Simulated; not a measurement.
# Ag2S (P2_1/c): how G0W0 depends on its starting point, part 2 of 2

How much of the starting functional survives in the G0W0 gap of Ag2S (P2_1/c)?

G0W0 on several functionals, plane waves, PAW. Known limits of the many-body steps: not at the basis limit; d shell near the gap, gap tends to lie low; no spin-orbit coupling; coarse k mesh.

So far. Step 2 (G0W0 on LDA): The gap on the mesh goes from 0.60 eV to 0.98 eV, a correction of +0.38 eV. Between the two edge states, bare exchange in place of the xc potential would open the gap by 4.71 eV, and correlation takes back 4.33 eV.

In doubt: masses and optical values from hybrid runs of this build are listed as unsure (steps 3, 4), which bears on the screening that GW takes from such a start; one-shot GW on d or f shells is unsure, so the values of those runs are not to be relied on.

**3. G0W0 on HSE06**

One-shot GW remembers its start. Another functional's orbitals and levels show by how much.

This step: G0W0 on HSE06, plane waves, PAW.

input.yaml reads:

```yaml
crystal:
  lattice:
    - [4.231, 0.0, 0.0]
    - [0.0, 6.93, 0.0]
    - [-2.9302236439, 0.0, 7.7552644279]
  atoms:
    - { symbol: Ag, position: [0.4562, 0.9831, 0.6925] }
    - { symbol: Ag, position: [0.5438, 0.4831, 0.8075] }
    - { symbol: Ag, position: [0.5438, 0.0169, 0.3075] }
    - { symbol: Ag, position: [0.4562, 0.5169, 0.1925] }
    - { symbol: Ag, position: [0.8535, 0.6787, 0.5638] }
    - { symbol: Ag, position: [0.1465, 0.1787, 0.9362] }
    - { symbol: Ag, position: [0.1465, 0.3213, 0.4362] }
    - { symbol: Ag, position: [0.8535, 0.8213, 0.0638] }
    - { symbol: S, position: [0.2388, 0.762, 0.8694] }
    - { symbol: S, position: [0.7612, 0.262, 0.6306] }
    - { symbol: S, position: [0.7612, 0.238, 0.1306] }
    - { symbol: S, position: [0.2388, 0.738, 0.3694] }
kpoints:
  mp_grid: { grid: [4, 2, 2] }
hamiltonian:
  xc: hse06
scf:
  occupations: { method: fixed }
gw:
  n_empty_bands: 1045
  ecut_chi: 160.0
  qp_bands: [v4, c4]
  qp_kpoints: band_edges
  screening: { model: contour_deformation }
```

Command:

```
$ dft run input.yaml --threads 3 --pin off --max-ram 92160MiB --backend cuda --events-out ev --progress --plain --runs-dir out --devices 1 --max-vram 13GiB
```

Numbers of over 12 decimals in the logs are rounded to 6 here.

The log of the run:

```text
GPUs: using 1 of 1 available (devices: 1).
[...]
davidson cushion auto → on  (no smearing: the cushion is to keep the highest requested band from converging to the state above it; pin scf.eigensolver.cushion to override)
[...]
GPU FFT provider: cuFFT
GPU libraries: cuBLAS 13.8.2, cuFFT 12.4.0, cuSOLVER 12.3.4
Crystal: 12 atoms, lattice volume = 227.391 Å³
Basis set: ecut = 420 eV, 4439 PW (Γ)
Bands: 106, of which v1, the nominal top of the filled ones, is band 88 counted from 1 (87 counted from 0)
Symmetry: 4 space group operations
[...]
k-points: 12 of 16
[...]
GPU buffer pool allocated for 86400 grid points (all kernels)
[...]
SCF iter   1: F=—  HF=-64332.788353 eV  |F-HF|=—  |Δ(HF+E_count)|=         —  Δρ=2.79e-3  dr2=1.35e-2  ethr=1.77e-3  ⟨swp⟩=7.8  Hψ=5504  notcnv=0
[...]
SCF iter   5: F=-64332.787079 eV  HF=-64332.787080 eV  |F-HF|=1.01e-6  |Δ(HF+E_count)|=   4.72e-5  Δρ=7.40e-5  dr2=9.26e-6  ethr=4.18e-8  ⟨swp⟩=3.0  Hψ=3617  notcnv=0
SCF 1 stopped early in 5 iterations: F = -64332.787079 eV  dr2 = 9.26e-6
[...]
GPU FFT provider: cuFFT
GPU libraries: cuBLAS 13.8.2, cuFFT 12.4.0, cuSOLVER 12.3.4
[...]
GPU buffer pool allocated for 86400 grid points (all kernels)
[...]
k-point 11: bands = [... 84 lower, 10.5926, 10.5926, 10.6969, 10.6969, 14.7602, 14.7602, 15.3530, 15.3530, ... 4 higher]
  guard bands above this table: 10 of the run's 106 bands. The solve was not asked for them (output.publish_guard_bands: true or output.eigenvalues: true publishes all)
[...]
valence top: of the k-points left out ik 7 came nearest to being solved in a further pass, in band 87 (counted from 1, as in the quasiparticle table): it holds the edge there only if its correction is more favourable than any solved in that band by at least 0.508 eV; those differ by 0.078 eV
    conduction bottom: of the k-points left out ik 7 came nearest to being solved in a further pass, in band 89 (counted from 1, as in the quasiparticle table): it holds the edge there only if its correction is more favourable than any solved in that band by at least 1.945 eV; those differ by 0.254 eV
[...]
0    85     10.6180   -23.1474     2.4398   -20.7038  0.7661    10.6142    10.6142  root
     0    86     10.6916   -25.6251     2.8086   -22.8853  0.7652    10.7603    10.7604  root
     0    87     11.2354   -25.4325     2.5478   -22.9348  0.7707    11.2854    11.2855  root
     0    88     11.3488   -25.0939     2.4864   -22.6519  0.7702    11.3931    11.3931  root
     0    89     12.6444   -17.5354    -2.4316   -20.1148  0.7889    12.7924    12.7921  root
     0    90     13.3736    -9.5939    -3.7914   -13.2838  0.8051    13.2723    13.2721  root
     0    91     14.8367    -9.3688    -3.8577   -13.1266  0.8003    14.7366    14.7368  root
     0    92     15.4178    -8.9657    -3.8874   -12.7454  0.7952    15.3103    15.3100  root
[...]
11    89     14.7602    -9.7048    -3.9710   -13.5877  0.7960    14.6723    14.6721  root
    11    90     14.7602    -9.7048    -3.9710   -13.5877  0.7960    14.6723    14.6721  root
    11    91     15.3530   -10.1070    -3.9247   -13.9543  0.7928    15.2757    15.2755  root
    11    92     15.3530   -10.1070    -3.9247   -13.9543  0.7928    15.2757    15.2755  root
[key lines of the parts left out:]
Free energy (F): -64361.762063 eV
Fermi energy:    11.348755 eV
```

The job ended after 5.1 min (1 × NVIDIA H100 80GB HBM3 (shared by 6 runs) with 3 threads of AMD EPYC 7R13 (Zen 3), shared host; peak memory 4.7 GiB).

This step gave:

```yaml
bands_summed: 1133
rpa_eps_infinity_on_this_mesh_eigenvalues: 8.007, 8.930, 9.860
plane_waves_in_the_screening_matrix: 1043
q_points_in_the_mesh: 16
g0w0_gap_on_the_mesh: 1.399 eV
k_of_the_valence_top: 0, 0, 0
k_of_the_conduction_bottom: 0, 0, 0
starting_gap_on_the_mesh: 1.296 eV
z_at_the_valence_top: 0.7702
z_at_the_conduction_bottom: 0.7889
least_direct_g0w0_gap_on_the_computed_points: 1.399 eV
```

Against the run with 4×2×2 mesh, 1045 empty bands, screening to 160 eV on LDA, the gap moves by +0.42 eV, while the start moved by +0.70 eV.

**4. G0W0 on PBE0**

This step: G0W0 on PBE0, plane waves, PAW.

Edit input.yaml of step 3 so:

```diff
@@ -21,3 +21,3 @@
 hamiltonian:
-  xc: hse06
+  xc: pbe0
 scf:
```

The log of the run:

```text
GPUs: using 1 of 1 available (devices: 1).
[...]
GPU FFT provider: cuFFT
GPU libraries: cuBLAS 13.8.2, cuFFT 12.4.0, cuSOLVER 12.3.4
Crystal: 12 atoms, lattice volume = 227.391 Å³
Basis set: ecut = 420 eV, 4439 PW (Γ)
Bands: 106, of which v1, the nominal top of the filled ones, is band 88 counted from 1 (87 counted from 0)
Symmetry: 4 space group operations
[...]
k-points: 12 of 16
[...]
0    91     15.1693    -9.3294    -3.7701   -12.7626  0.8150    14.8336    14.8323  root
     0    92     15.7513    -8.9317    -3.7975   -12.3854  0.8116    15.4087    15.4075  root
[...]
11    89     15.1004    -9.6541    -3.8869   -13.2083  0.8132    14.7689    14.7677  root
    11    90     15.1004    -9.6541    -3.8869   -13.2083  0.8132    14.7689    14.7677  root
    11    91     15.6941   -10.0555    -3.8324   -13.5696  0.8102    15.3770    15.3758  root
    11    92     15.6941   -10.0555    -3.8324   -13.5696  0.8102    15.3770    15.3758  root
[key lines of the parts left out:]
Free energy (F): -64357.668896 eV
Fermi energy:    10.987874 eV
```

Run time: 6.4 min. Hardware: 1 × NVIDIA H100 80GB HBM3 (shared by 6 runs) with 3 threads; peak memory 4.7 GiB.

Numbers from this step:

| Quantity | Value |
| --- | --- |
| bands summed | 1133 |
| RPA ε∞ on this mesh (eigenvalues) | 6.867, 7.541, 7.995 |
| plane waves in the screening matrix | 1043 |
| G0W0 gap on the mesh | 1.558 eV |
| k of the valence top | 0, 0, 0 |
| k of the conduction bottom | 0, 0, 0 |
| starting gap on the mesh | 1.950 eV |
| least direct G0W0 gap on the computed points | 1.558 eV |

Against the run with 4×2×2 mesh, 1045 empty bands, screening to 160 eV on HSE06, the gap moves by +0.16 eV, while the start moved by +0.65 eV.

**5. The starts together**

All on the 4×2×2 mesh with 1045 empty bands and screening to 160 eV. Times are wall times on 1 × NVIDIA H100 80GB HBM3 (shared by 6 runs) with 3 threads of AMD EPYC 7R13 (Zen 3), shared host, good to a factor of about two.

```tsv
start	starting gap (eV)	shift (eV)	G0W0 gap (eV)	RPA ε∞ (harmonic mean)	Z (valence, conduction)	time
LDA	0.60	+0.38	0.98	18.22	0.73, 0.74	2.6 min
HSE06	1.30	+0.10	1.40	8.87	0.77, 0.79	5.1 min
PBE0	1.95	−0.39	1.56	7.44	0.79, 0.81	6.4 min
```

How the two edges are built up, in eV (the quasiparticle level is the starting level plus Σx plus Σc less Vxc):

```tsv
run	edge	start	Σx	Σc	Vxc	Z	QP
LDA	valence top	11.70	-25.46	2.65	-22.56	0.73	11.46
LDA	conduction bottom	12.30	-20.40	-1.68	-22.22	0.74	12.44
HSE06	valence top	11.35	-25.09	2.49	-22.65	0.77	11.39
HSE06	conduction bottom	12.64	-17.54	-2.43	-20.11	0.79	12.79
PBE0	valence top	10.99	-25.09	2.39	-22.99	0.79	11.28
PBE0	conduction bottom	12.94	-17.26	-2.47	-19.63	0.81	12.84
```

For a hybrid start, Vxc holds its share of exact exchange.

**6. Results**

| Property | Result |
| --- | --- |
| G0W0@LDA | 0.98 eV (start 0.60 eV) |
| G0W0@HSE06 | 1.40 eV (start 1.30 eV) |
| G0W0@PBE0 | 1.56 eV (start 1.95 eV) |
| known limits | not at the basis limit; d shell near the gap, gap tends to lie low; no spin-orbit coupling; coarse k mesh |

In words: The starting gaps span 1.35 eV and the G0W0 gaps 0.58 eV. Between LDA and PBE0, 0.58 eV of the 1.35 eV survives, 43 %. PBE0 screens less than LDA (ε∞ 7.44 against 18.22). Of the 0.58 eV by which its G0W0 gap is higher, the correlation part gives −0.52 eV, and exchange with the one-particle terms, which follow the orbitals, +1.10 eV. On PBE0 the correction is negative: that start lies above its own G0W0 value. The smallest correction, +0.10 eV, is on HSE06, the start nearest to reproducing itself. Bands and cutoff are finite, so the gap is not at the basis limit. The miss can reach some tenths of an eV and take either sign; the mesh is an error of its own. The 4×2×2 mesh is coarse for this cell (its supercell is 14 Å along the shortest edge). The RPA ε∞ on it, from the LDA start, is 15.78, 16.85 and 23.84; such meshes misread the long-range screening, most where the gap is narrow. The program warns that the mesh is coarse for exact exchange, which bears on the hybrid start's gap. A d shell, filled or nearly so, lies near the gap. One-shot GW converges very slowly in bands there, not always from below, and on a semilocal start the gap tends to come out low; starts rich in exact exchange can overshoot instead. The many-body steps are scalar-relativistic: spin-orbit coupling is not in them.

[Paths, hosts, dates, memory and timing lines, banners, echoed tables and standing remarks are left out of the program output.]

[Logs are printed without paths, hosts, clocks, repeated set-up lines and the standing remarks that a program may print on its own settings, such as how far it seeks lower states.]

[Runs of the session that timed out or met a known fault of the program may be left out.]

[Cells called generated may have been cut or substituted from an entry of the Crystallography Open Database or the Materials Project.]

[Hosts, paths, dates, database ids (printed as entryN), source tags and the programs' standing remarks are cut or masked in the printed files.]
